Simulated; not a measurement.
# One crystal, many levels of theory: TiPbO3 (P4mm)

Wanted: a ladder of band gaps for TiPbO3 (P4mm), from density functionals to G0W0.

Main program and level: unnamed code; density functionals, hybrids and G0W0, plane waves, PAW.

## Step 1: The starting structure

Symmetry: P4mm, No. 99, tetragonal system. The conventional cell has a = 3.899 Å, b = 3.899 Å, c = 4.150 Å, α = 90.00°, β = 90.00°, γ = 90.00°. Ti has 5 O at 1.76 to 1.98 Å nearest. Pb has 8 O at 2.52 to 2.80 Å nearest. Nearest to O lie 2 Ti at 1.76 to 2.39 Å and 4 Pb at 2.80 Å. Nearest to O lie 2 Ti at 1.98 Å and 2 Pb at 2.52 Å. Farther neighbours and most contacts between anions are not listed.

The cell and positions come from the Crystallography Open Database and are kept as given unless a step says otherwise. Spin-orbit coupling is left out unless a step names it. The default PAW set here is soft_2. Its files were made with PBE.

## Step 2: LDA on the 6×6×6 mesh

Levels along a band path and on the mesh show where this functional puts the band edges.

This step: DFT, LDA, plane waves, PAW.

input.yaml

```yaml
crystal:
  lattice:
    - [3.8992, 0.0, 0.0]
    - [0.0, 3.8992, 0.0]
    - [0.0, 0.0, 4.1499]
  atoms:
    - { symbol: Ti, position: [0.5, 0.5, 0.5382] }
    - { symbol: Pb, position: [0.0, 0.0, 0.0] }
    - { symbol: O, position: [0.5, 0.5, 0.113] }
    - { symbol: O, position: [0.5, 0.0, 0.615] }
    - { symbol: O, position: [0.0, 0.5, 0.615] }
kpoints:
  mp_grid: { grid: [6, 6, 6] }
  band_path:
    path:
      - [[0.0, 0.0, 0.0], [0.0, 0.5, 0.0], [0.5, 0.5, 0.0], [0.0, 0.0, 0.0], [0.0, 0.0, 0.5], [0.0, 0.5, 0.5], [0.5, 0.5, 0.5], [0.0, 0.0, 0.5]]
      - [[0.0, 0.5, 0.0], [0.0, 0.5, 0.5]]
      - [[0.5, 0.5, 0.0], [0.5, 0.5, 0.5]]
    npoints: 10
hamiltonian:
  xc: lda
scf:
  occupations: { method: fermi_dirac, width: 0.02 }
  n_extra_bands: 5
output:
  eigenvalues: true
  write_density: true
  write_potential: true
  elf: true
  volumetric_format: npy
```

On the command line:

```sh
dft run input.yaml --threads 3 --pin off --max-ram 92160MiB --backend cuda --events-out ev --progress --plain --runs-dir out --devices 1 --max-vram 13GiB  # rebuilt from the run's record
```

Numbers of over 12 decimals in the logs are rounded to 6 here.

The program printed:

```text
scf.n_extra_bands = 5 over 22 filled bands (N_el = 44.0): the run solves 27 bands
GPUs: using 1 of 1 available (devices: 1).
Engine: dft, x86_64-unknown-linux-gnu
Pseudopotentials: kind: paw
Pseudopotential: Ti, paw, valence charge 12, recommended cutoff 420 eV (normal), Ti.paw
Pseudopotential: Pb, paw, valence charge 14, recommended cutoff 420 eV (normal), Pb.paw
Pseudopotential: O, paw, valence charge 6, recommended cutoff 420 eV (normal), O.paw
Functional definition: SPW92
  exchange = slater_x
  correlation = pw_c
device memory: the entry about to start is reckoned to put 1.7 GiB on a device that reports 41.2 GiB free (of which the cap on the GPU budget leaves the run 13.0 GiB)
GPU FFT provider: cuFFT
GPU libraries: cuBLAS 13.8.2, cuFFT 12.4.0, cuSOLVER 12.3.4
Crystal: 5 atoms, lattice volume = 63.094 Å³
Basis set: ecut = 420 eV, 1261 PW (Γ)
Bands: 27, of which v1, the nominal top of the filled ones, is band 22 counted from 1 (21 counted from 0)
Symmetry: 8 space group operations
Space group: P4mm (ITA 99), of the structure as read, at distance tolerance 4.0e-5 Å
k-points: 40 of 216 (time reversal used)
Non-local potential: Ti, projectors of the file, l = 0: 3, l = 1: 2, l = 2: 3, l = 3: 1
Non-local potential: Pb, projectors of the file, l = 0: 2, l = 1: 2, l = 2: 2, l = 3: 2
Non-local potential: O, projectors of the file, l = 0: 2, l = 1: 2, l = 2: 1
PAW form: soft (Blöchl's): semilocal exchange-correlation on the pseudo side does not see the compensation charge
PAW frozen core: Ti, regenerated for the run's functional, and the local potential with it (the file was generated under x = pbe(κ = 0.804, μ = 0.219515), c = pbe(β = 0.066725))
PAW frozen core: Pb, regenerated for the run's functional, and the local potential with it (the file was generated under x = pbe(κ = 0.804, μ = 0.219515), c = pbe(β = 0.066725))
PAW frozen core: O, regenerated for the run's functional, and the local potential with it (the file was generated under x = pbe(κ = 0.804, μ = 0.219515), c = pbe(β = 0.066725))
PAW one-centre angular grid: Ti, 590 points (default); XC on 64 Gauss nodes
PAW one-centre angular grid: Pb, 590 points (default); XC on 64 Gauss nodes
PAW one-centre angular grid: O, 110 points (default); XC on 64 Gauss nodes
Initial density: superposition of atomic densities (neutral atoms: chi_scale 0, normalization atom), corrected by the library's trained network
Initial wavefunctions: pseudopotential atomic-orbital guess
GPU buffer pool allocated for 21870 grid points (all kernels)
GPU transforms: local potential and band sums: pruned to the plane-wave sphere, on 25×27×27
Functional: x = slater, c = lda
SCF iter   1: F=—  HF=-15722.845156 eV  |F-HF|=—  |Δ(HF+E_count)|=         —  Δρ=2.01e-2  dr2=2.41e-1  ethr=1.77e-3  ⟨swp⟩=6.8  Hψ=5300  notcnv=0
preconditioner: auto → Resta (q_TF=auto, 2.569 Å⁻¹)  ε∞=6.0  [insulator: Δε(μ)=1.530 eV  Ē_g=12.515 eV  σ=0.020 eV  W_gap=1.00  n_scr=18 (ndim 8)  ℏωp=28.0 eV  f_vac=0.000  D(μ)=0.00/eV (n_scr^D=0)  ε∞_Penn≈6.0]
SCF iter   2: F=—  HF=-15722.796411 eV  |F-HF|=—  |Δ(HF+E_count)|=   4.87e-2  Δρ=5.80e-3  dr2=2.34e-2  ethr=5.48e-4  ⟨swp⟩=2.3  Hψ=1764  notcnv=0  defer=40
SCF iter   3: F=—  HF=-15722.791428 eV  |F-HF|=—  |Δ(HF+E_count)|=   4.98e-3  Δρ=1.65e-3  dr2=1.37e-3  ethr=5.32e-5  ⟨swp⟩=2.0  Hψ=1556  notcnv=0  defer=40
SCF iter   4: F=—  HF=-15722.791152 eV  |F-HF|=—  |Δ(HF+E_count)|=   2.76e-4  Δρ=1.92e-4  dr2=1.30e-5  ethr=3.11e-6  ⟨swp⟩=2.0  Hψ=1334  notcnv=0  defer=40
SCF iter   5: F=—  HF=-15722.791068 eV  |F-HF|=—  |Δ(HF+E_count)|=   8.38e-5  Δρ=3.17e-5  dr2=8.13e-7  ethr=2.96e-8  ⟨swp⟩=2.0  Hψ=1480  notcnv=0  defer=40
SCF iter   6: F=-15722.791068 eV  HF=-15722.791068 eV  |F-HF|=2.39e-8  |Δ(HF+E_count)|=   3.55e-8  Δρ=9.36e-6  dr2=4.99e-8  ethr=2.27e-10  ⟨swp⟩=7.9  Hψ=3756  notcnv=0
SCF 1 converged in 6 iterations: F = -15722.791068 eV  dr2 = 4.99e-8
[...]
device memory: the entry about to start is reckoned to put 2.2 GiB on a device that reports 41.1 GiB free (of which the cap on the GPU budget leaves the run 13.0 GiB)
NSCF: frozen V_eff on 93 k-points, pencils in batches of 32, up to order 120
SCF converged after 6 iterations
Free energy (F): -15722.791068 eV
Harris-Foulkes:  -15722.791068 eV  (|F-HF|=2.39e-8)
Internal energy: -15722.791068 eV  (E = F + TS)
E sigma→0 (E₀):  -15722.791068 eV
Fermi energy:    10.840136 eV
--- Per-component energies (eV) ---
  E_band       = -186.067749
  E_kinetic    = 1081.609573
  E_local      = -2690.624981  (includes V_loc(G=0)·N_el)
  E_nonlocal   = 510.912477
  E_hartree    = 1029.104844
  E_xc         = -535.561758
  E_vxc        = -537.591073  (∫ρ·V_xc dr)
  E_paw        = -11536.747558  (= ΣΔE_a)
  E_vpaw       = -608.593513  (= ΣTr[D̂ρ^β])
  E_aug_tail   = 0.007621  (compensation charges beyond the density's cutoff)
  E_ewald      = -3582.030289
  E_core_change = 0.539001  (= ΣΔE_core)
  E_smearing   = -0.000000  (= −TS)
  E_closure    = -0.000000  (closes the sum)
  Σ components = -15722.791068   (vs F -15722.791068, Δ=0.00e0)
--- Band table (eV; the first three rows and the last of 40) ---
  k-point 0: bands = [... 18 lower, 8.1504, 8.2202, 8.6374, 8.6374, 11.7026, 12.7880, 12.7880, 14.2440, ... 1 higher]
  k-point 1: bands = [... 18 lower, 8.1109, 8.1251, 8.6842, 8.6842, 11.7021, 12.9981, 12.9981, 14.2471, ... 1 higher]
  k-point 2: bands = [... 18 lower, 8.0343, 8.7532, 8.7532, 8.9023, 11.7011, 13.4265, 13.4265, 13.5618, ... 1 higher]
  k-point 39: bands = [... 18 lower, 5.9870, 9.2733, 9.2733, 9.4810, 13.4252, 13.4252, 13.7153, 16.5268, ... 1 higher]
```

Wall time 4.1 s (1 × NVIDIA H100 80GB HBM3 (shared by 6 runs) with 3 threads of AMD EPYC 7R13 (Zen 3), shared host); peak memory 0.94 GiB; 5.1 s of CPU time.

In the SCF lines HF is the Harris–Foulkes energy and dr2 the Hartree energy of the density residual, in eV; the loop may stop once dr2 is under the threshold and the program's other checks hold. Hψ counts applications of the Hamiltonian.

This step gave:

```
filled bands         : 22
gap                  : 1.700 eV
valence top at       : X
conduction bottom at : Z
least direct gap     : 2.106 eV
```

Over mesh and path the gap is 1.700 eV, from k = (0.000, 0.500, 0.000) to k = (0.000, 0.000, 0.500). The least direct gap found is 2.106 eV, at k = (0.000, 0.000, 0.500).

## Step 3: LDA+SOC on the 6×6×6 mesh

This run has two-component orbitals with spin-orbit coupling.

This step: DFT, LDA with spin-orbit coupling, plane waves, PAW.

input.yaml, the sections that differ from step 2:

```yaml
kpoints:
  mp_grid: { grid: [6, 6, 6] }
  band_path:
    path:
      - [0.0, 0.0, 0.0]
      - [0.0, 0.5, 0.0]
      - [0.5, 0.5, 0.0]
      - [0.0, 0.0, 0.5]
      - [0.0, 0.5, 0.5]
      - [0.5, 0.5, 0.5]
    npoints: 1
scf:
  occupations: { method: fixed }
  n_extra_bands: 10
magnetization:
  noncollinear: true
  spin_orbit: true
output:
  eigenvalues: true
# crystal, hamiltonian: as in step 2
```

The program printed:

```text
[...]
GPUs: using 1 of 1 available (devices: 1).
[...]
non-collinear run that drives no moment, with spin-orbit: no starting moment large enough to seed its density (crystal.atoms[].spin), no starting occupations that ask for one, no magnetisation constraint and no magnetic field, so the semilocal B_xc is pinned to zero
[...]
GPU FFT provider: cuFFT
GPU libraries: cuBLAS 13.8.2, cuFFT 12.4.0, cuSOLVER 12.3.4
Crystal: 5 atoms, lattice volume = 63.094 Å³
Basis set: ecut = 420 eV, 1261 PW (Γ)
Bands: 54, of which v1, the nominal top of the filled ones, is band 44 counted from 1 (43 counted from 0)
Symmetry: 8 space group operations + 8 with time reversal
[...]
k-points: 40 of 216 (time reversal used)
Projection manifold: j_resolved (fully-relativistic pseudo-atomic orbitals)
[...]
GPU buffer pool allocated for 21870 grid points (all kernels)
[...]
Absolute magnetization: 0.0000 μB (∫|m|)
  site 0: m = (+0.0000, +0.0000, +0.0000) μB, |m| = 0.0000 μB  (R = 0.73 Å)
  site 1: m = (+0.0000, +0.0000, +0.0000) μB, |m| = 0.0000 μB  (R = 1.04 Å)
  site 2: m = (+0.0000, +0.0000, +0.0000) μB, |m| = 0.0000 μB  (R = 0.73 Å)
  site 3: m = (+0.0000, +0.0000, +0.0000) μB, |m| = 0.0000 μB  (R = 0.81 Å)
  site 4: m = (+0.0000, +0.0000, +0.0000) μB, |m| = 0.0000 μB  (R = 0.81 Å)
Free energy (F): -15759.422419 eV
[...]
Internal energy: -15759.422419 eV  (E = F + TS)
E sigma→0 (E₀):  -15759.422419 eV
Fermi energy:    9.982553 eV
[...]
--- Band table (eV; the first three rows and the last of 40) ---
  k-point 0: bands = [... 40 lower, 8.5595, 8.5595, 8.6177, 8.6177, 11.6628, 11.6628, 12.7059, 12.7059, ... 6 higher]
  k-point 1: bands = [... 40 lower, 8.6031, 8.6031, 8.6668, 8.6668, 11.6622, 11.6622, 12.9143, 12.9143, ... 6 higher]
  k-point 2: bands = [... 40 lower, 8.7390, 8.7390, 8.8837, 8.8837, 11.6610, 11.6610, 13.1319, 13.1319, ... 6 higher]
  k-point 39: bands = [... 40 lower, 9.2378, 9.2378, 9.4329, 9.4329, 13.2048, 13.2048, 13.4375, 13.4375, ... 6 higher]
[key lines of the parts left out:]
SCF converged after 10 iterations
Magnetization: |M| = 0.0000 μB,  M = (+0.0000, +0.0000, +0.0000) μB
```

Elapsed: 7.3 s, on 1 × NVIDIA H100 80GB HBM3 (shared by 6 runs) with 3 threads; peak memory 0.98 GiB.

This step gave:

| Quantity | Value |
| --- | --- |
| gap | 1.678 eV |
| valence top at | X |
| conduction bottom at | Z |
| least direct gap | 2.080 eV |

Over mesh and listed points the gap is 1.678 eV, from k = (0.000, 0.500, 0.000) to k = (0.000, 0.000, 0.500). The least direct gap found is 2.080 eV, at k = (0.000, 0.000, 0.500). LDA+SOC against LDA: 1.678 − 1.700 = −0.022 eV, with the same mesh, set of files (read in its fully relativistic form for the spin-orbit run) and cutoff, and both edges at the same k points. The spin-orbit run sees mesh and listed points alone, so its gap is an upper bound: the coupling can move an edge off these points, the more so as this crystal has no centre of inversion, and the change over the zone, its sign included where it is small, is not known.

## Step 4: r2SCAN on the 6×6×6 mesh

r2SCAN is a meta-GGA: it depends on the kinetic-energy density as well as on the density and its gradient.

This step: DFT, r2SCAN, plane waves, PAW.

input.yaml: that of step 3 with these lines changed.

```diff
@@ -23,9 +23,6 @@
 hamiltonian:
-  xc: lda
+  xc: r2scan
 scf:
   occupations: { method: fixed }
-  n_extra_bands: 10
-magnetization:
-  noncollinear: true
-  spin_orbit: true
+  n_extra_bands: 5
 output:
```

The program printed:

```text
[...]
GPUs: using 1 of 1 available (devices: 1).
[...]
GPU FFT provider: cuFFT
GPU libraries: cuBLAS 13.8.2, cuFFT 12.4.0, cuSOLVER 12.3.4
Crystal: 5 atoms, lattice volume = 63.094 Å³
Basis set: ecut = 500 eV, 1591 PW (Γ), exchange–correlation on 120×120×128 points (64 copies of the dense FFT grid, shifted against one another)
[...]
--- Band table (eV; the first three rows and the last of 40) ---
  k-point 0: bands = [... 18 lower, 8.1720, 8.2018, 8.6749, 8.6749, 12.2322, 13.2911, 13.2911, 14.5944, ... 1 higher]
  k-point 1: bands = [... 18 lower, 8.1358, 8.1770, 8.7197, 8.7197, 12.2319, 13.4934, 13.4934, 14.5971, ... 1 higher]
  k-point 2: bands = [... 18 lower, 8.0657, 8.7880, 8.7880, 9.0518, 12.2313, 13.9050, 13.9050, 14.2754, ... 1 higher]
  k-point 39: bands = [... 18 lower, 5.9538, 9.3159, 9.3159, 9.5361, 13.9122, 13.9122, 14.2039, 17.1643, ... 1 higher]
[key lines of the parts left out:]
SCF converged after 8 iterations
Free energy (F): -16135.887253 eV
Fermi energy:    10.154791 eV
```

Wall time 4.3 s (1 × NVIDIA H100 80GB HBM3 (shared by 6 runs) with 3 threads); peak memory 0.97 GiB; 5.8 s of CPU time.

Numbers from this step:

| Quantity | Value |
| --- | --- |
| gap | 2.076 eV |
| valence top at | X |
| conduction bottom at | Z |
| least direct gap | 2.492 eV |

Over mesh and listed points the gap is 2.076 eV, from k = (0.000, 0.500, 0.000) to k = (0.000, 0.000, 0.500). The least direct gap found is 2.492 eV, at k = (0.000, 0.000, 0.500). r2SCAN against LDA: 2.076 − 1.700 = +0.376 eV. The runs also differ in plane-wave cutoff (420 eV and 500 eV), so how much of this comes from the functional alone is not known.

## Step 5: HSE06 on the 4×4×4 mesh

HSE06 mixes in a quarter of exact exchange at short range.

This step: DFT, HSE06, plane waves, PAW.

input.yaml: that of step 4 with these lines changed.

```diff
@@ -12,3 +12,3 @@
 kpoints:
-  mp_grid: { grid: [6, 6, 6] }
+  mp_grid: { grid: [4, 4, 4] }
   band_path:
@@ -23,3 +23,3 @@
 hamiltonian:
-  xc: r2scan
+  xc: hse06
 scf:
```

The program printed:

```text
[...]
GPUs: using 1 of 1 available (devices: 1).
[...]
davidson cushion auto → on  (no smearing: the cushion is to keep the highest requested band from converging to the state above it; pin scf.eigensolver.cushion to override)
[...]
GPU FFT provider: cuFFT
GPU libraries: cuBLAS 13.8.2, cuFFT 12.4.0, cuSOLVER 12.3.4
Crystal: 5 atoms, lattice volume = 63.094 Å³
Basis set: ecut = 420 eV, 1261 PW (Γ)
[...]
Fermi energy:    9.778459 eV
[...]
--- Band table (eV; the first three rows and the last of 18) ---
  k-point 0: bands = [... 18 lower, 7.4312, 7.4430, 7.9844, 7.9844, 12.7313, 13.7815, 13.7815, 15.1142, ... 1 higher]
  k-point 1: bands = [... 18 lower, 7.3484, 7.9361, 8.0667, 8.0667, 12.7324, 14.2568, 14.2568, 15.1210, ... 1 higher]
  k-point 2: bands = [... 18 lower, 7.2694, 8.1291, 8.1291, 9.2956, 12.7335, 13.5451, 14.7573, 14.7573, ... 1 higher]
  k-point 17: bands = [... 18 lower, 5.3897, 8.6621, 8.6621, 8.8884, 14.5284, 14.5284, 14.9501, 17.7377, ... 1 higher]
[key lines of the parts left out:]
Free energy (F): -16114.902021 eV
```

The job ended after 14 s (1 × NVIDIA H100 80GB HBM3 (shared by 6 runs) with 3 threads; peak memory 1.2 GiB; 21 s of CPU time).

Numbers from this step:

- gap: 2.953 eV
- valence top at: X
- conduction bottom at: Γ
- least direct gap: 3.438 eV
- exact-exchange fraction: 0.25

Over mesh and listed points the gap is 2.953 eV, from k = (0.000, 0.500, 0.000) to k = Γ. The least direct gap found is 3.438 eV, at k = (0.000, 0.000, 0.500). HSE06 against LDA: 2.953 − 1.700 = +1.253 eV. The runs also differ in mesh (6×6×6 and 4×4×4), and the conduction bottom lies at another k point, so how much of this comes from the functional alone is not known.

## Step 6: PBE0 on the 4×4×4 mesh

PBE0 mixes in a quarter of exact exchange at all distances.

This step: DFT, PBE0, plane waves, PAW.

input.yaml: that of step 5 with these lines changed.

```diff
@@ -23,3 +23,3 @@
 hamiltonian:
-  xc: hse06
+  xc: pbe0
 scf:
```

The program printed:

```text
[...]
GPUs: using 1 of 1 available (devices: 1).
[...]
GPU FFT provider: cuFFT
GPU libraries: cuBLAS 13.8.2, cuFFT 12.4.0, cuSOLVER 12.3.4
Crystal: 5 atoms, lattice volume = 63.094 Å³
Basis set: ecut = 420 eV, 1261 PW (Γ)
Bands: 27, of which v1, the nominal top of the filled ones, is band 22 counted from 1 (21 counted from 0)
Symmetry: 8 space group operations
[...]
k-points: 18 of 64 (time reversal used)
[...]
Fermi energy:    9.424576 eV
[...]
--- Band table (eV; the first three rows and the last of 18) ---
  k-point 0: bands = [... 18 lower, 7.0372, 7.0491, 7.6003, 7.6003, 13.0949, 14.1546, 14.1546, 15.4868, ... 1 higher]
  k-point 1: bands = [... 18 lower, 6.9506, 7.5486, 7.6851, 7.6851, 13.0964, 14.6370, 14.6370, 15.4939, ... 1 higher]
  k-point 2: bands = [... 18 lower, 6.8681, 7.7503, 7.7503, 8.9357, 13.0980, 13.8710, 15.1445, 15.1445, ... 1 higher]
  k-point 17: bands = [... 18 lower, 4.9751, 8.2729, 8.2729, 8.4963, 14.9081, 14.9081, 15.3375, 18.1282, ... 1 higher]
[key lines of the parts left out:]
Free energy (F): -16112.385190 eV
```

Elapsed: 11 s, on 1 × NVIDIA H100 80GB HBM3 (shared by 6 runs) with 3 threads; peak memory 1.2 GiB; 15 s of CPU time.

This step gave:

```yaml
gap: 3.670 eV
valence_top_at: X
conduction_bottom_at: Γ
least_direct_gap: 4.162 eV
exact_exchange_fraction: 0.25
```

Over mesh and listed points the gap is 3.670 eV, from k = (0.000, 0.500, 0.000) to k = Γ. The least direct gap found is 4.162 eV, at k = (0.000, 0.000, 0.500). PBE0 against HSE06: 3.670 − 2.953 = +0.717 eV, with the same mesh, files and cutoff, and both edges at the same k points.

(Part 1 of 2 ends here.)

[Paths, hosts, dates, memory and timing lines, banners, echoed tables and standing remarks are left out of the program output.]

[Logs are printed without paths, hosts, clocks, repeated set-up lines and the standing remarks that a program may print on its own settings, such as how far it seeks lower states.]

[Runs of the session that timed out or met a known fault of the program may be left out.]

[Cells called generated may have been cut or substituted from an entry of the Crystallography Open Database or the Materials Project.]

[Hosts, paths, dates, database ids (printed as entryN), source tags and the programs' standing remarks are cut or masked in the printed files.]

[Where an RPA ε∞ is given, it is that of the G0W0 mesh and is not shown converged in it. Names of k-points follow the symmetry that the program found, which can be lower than the space group named. Band edges on a path are those of the sampled points; other points can move an edge, and change direct to indirect where valleys lie close.]

[Hybrid gaps are those of their k-mesh and are not shown converged in it.]
